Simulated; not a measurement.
# Dielectric function and optical constants of MgH2S2 (model structure)

Wanted: where MgH2S2 (model structure) starts to absorb, how strongly, and its refractive index. The cell was made here by substitution or stacking, whether or not such a phase is known. It was built so: All Mn replaced by Mg and O replaced by S in the P-3m1 structure of MnH2O2. The cell given below was relaxed beforehand with the program.

Main program and level: unnamed code; DFT, PBE, plane-wave PAW, default files, scalar-relativistic, independent-particle optical response without local fields.

### Step 1. Starting point

Symmetry: P-3m1, No. 164, trigonal system. The conventional cell has a = 4.003 Å, b = 4.003 Å, c = 6.238 Å, α = 90.00°, β = 90.00°, γ = 120.00°. Nearest to S lie 1 H at 1.35 Å and 3 Mg at 2.62 Å. Nearest to Mg lie 6 S at 2.62 Å. H has 1 S at 1.35 Å nearest. All Mn replaced by Mg and O replaced by S in the P-3m1 structure of MnH2O2. Farther neighbours and most contacts between anions are not listed.

### Step 2. Ground state and bands

The self-consistent density comes first; it also tells whether there is a gap, which decides the occupations and the need for a Drude term.

This step: DFT, PBE, plane-wave PAW, default files, scalar-relativistic, ground state.

input.yaml reads:

```yaml
crystal:
  lattice:
    - [4.0031735463, 0.0, 0.0]
    - [-2.0015867732, 3.4668499869, 0.0]
    - [0.0, 0.0, 6.2381635894]
  atoms:
    - { symbol: S, position: [0.6666666667, 0.3333333333, 0.8018513762] }
    - { symbol: S, position: [0.3333333333, 0.6666666667, 0.1981486238] }
    - { symbol: Mg, position: [0.0, 0.0, 0.0] }
    - { symbol: H, position: [0.6666666667, 0.3333333333, 0.5850253777] }
    - { symbol: H, position: [0.3333333333, 0.6666666667, 0.4149746223] }
kpoints:
  mp_grid: { grid: [7, 7, 4] }
  band_path:
    path:
      - [[0.0, 0.0, 0.0], [0.5, 0.0, 0.0], [0.33333333, 0.33333333, 0.0], [0.0, 0.0, 0.0], [0.0, 0.0, 0.5], [0.5, 0.0, 0.5], [0.33333333, 0.33333333, 0.5], [0.0, 0.0, 0.5]]
      - [[0.5, 0.0, 0.5], [0.5, 0.0, 0.0]]
      - [[0.33333333, 0.33333333, 0.0], [0.33333333, 0.33333333, 0.5]]
    npoints: 7
scf:
  occupations: { method: fermi_dirac, width: 0.05 }
  n_extra_bands: 9
hamiltonian:
  xc: pbe
  pseudopotentials: { kind: paw }
output:
  forces: true
  stress: true
  populations: true
  write_bands: true
```

The run is started by

```console
dft run input.yaml --threads 2 --pin off --max-ram 5120MiB --backend cpu --events-out ev --progress --plain --runs-dir out
```

Then come: spectrum; static response with local fields. Settings of the main run: response mesh 7×7×4, line width 0.15 eV, cutoff 420 eV, fixed occupations, geometry relaxed.

**Question.** What will these runs give for the gap on the path; least direct gap on the path; electronic dielectric constant ε∞, mean over x, y and z; and absorption onset, first axis?

Light drives vertical transitions, so the absorption sets in only above the least direct gap, 3.53 eV, apart from the broadening. At this level (PBE, independent particles) MgH2S2 has a mean ε∞ = 4.00 (3.56 with local fields) and n = 2.00 at 1550 nm (E ∥ x); absorption sets in near 3.5 eV, and Im ε peaks at 5.9 eV (E ∥ x). The gap on the path, 3.50 eV, is indirect by a hair: the least direct gap lies 26 meV higher.

```
gap on the path                                                                                                                                     : 3.50 eV
least direct gap on the path                                                                                                                        : 3.53 eV
electronic dielectric constant ε∞, mean over x, y and z (by symmetry where fewer were run) (independent particles)                                  : 4.00
absorption onset, first axis (α over 10⁴ cm⁻¹, or the direct gap if that lies higher)                                                               : 3.53 eV
main peak of Im epsilon, first axis                                                                                                                 : 5.89 eV
photocurrent from vertical transitions in a film 500 nm thick on a perfect mirror (two passes), AM1.5G, no front reflection, all carriers collected : 0.375 mA/cm²
electronic dielectric constant ε∞, mean over x, y and z (by symmetry where fewer were run) (static response with local fields)                      : 3.56
```

Absorption passes 10⁴ cm⁻¹ from the direct gap on, 3.53 eV, in the ultraviolet, so the visible is passed. Distinct maxima of Im ε, read by a parabola through the highest points, lie at 5.21 eV (4.1), 5.89 eV (8.9), 7.79 eV (5.0) and 8.86 eV (4.5) for E ∥ x or y. The static values by axis are 3.97 (xy), 4.06 (z). The f-sum over the summed bands holds 15.5 of the cell's 24 electrons outside the frozen cores, 12 of which lie in bands more than 12 eV below the Fermi level, whose transitions come at higher energies. Up to 20 eV the strength has a mean oscillator energy of 8.3 eV, well above the main peak, so higher transitions carry much of it. Through 1 µm of it, D65 light comes out colourless (x = 0.315, y = 0.331; 78 % transmitted). At 1064 nm the birefringence n(z) − n(x) is +0.016: the crystal is uniaxial positive at this level. In the base spectrum excitons and phonon-assisted transitions are missing, and so are local fields; PBE gaps are as a rule too small, which pulls the onset down and ε∞ up. In the base run ε includes the program's bounded estimate of what the bands above those summed add.

Measured cost of the runs behind these results (PBE, MgH2S2, 5 atoms, k-mesh 7×7×4, cutoff 420 eV), all on 2 threads of Arm Neoverse V1, shared host:

| run | dense mesh | wall time |
| --- | --- | --- |
| SCF and bands | – | 3.1 s |
| SCF and optical response | 7×7×4 | 80 s |
| dielectric response | – | 43 s |

[Logs are printed without paths, hosts, clocks, repeated set-up lines and the standing remarks that a program may print on its own settings, such as how far it seeks lower states.]

[Hosts, paths, dates, database ids (printed as entryN), source tags and the programs' standing remarks are cut or masked in the printed files.]
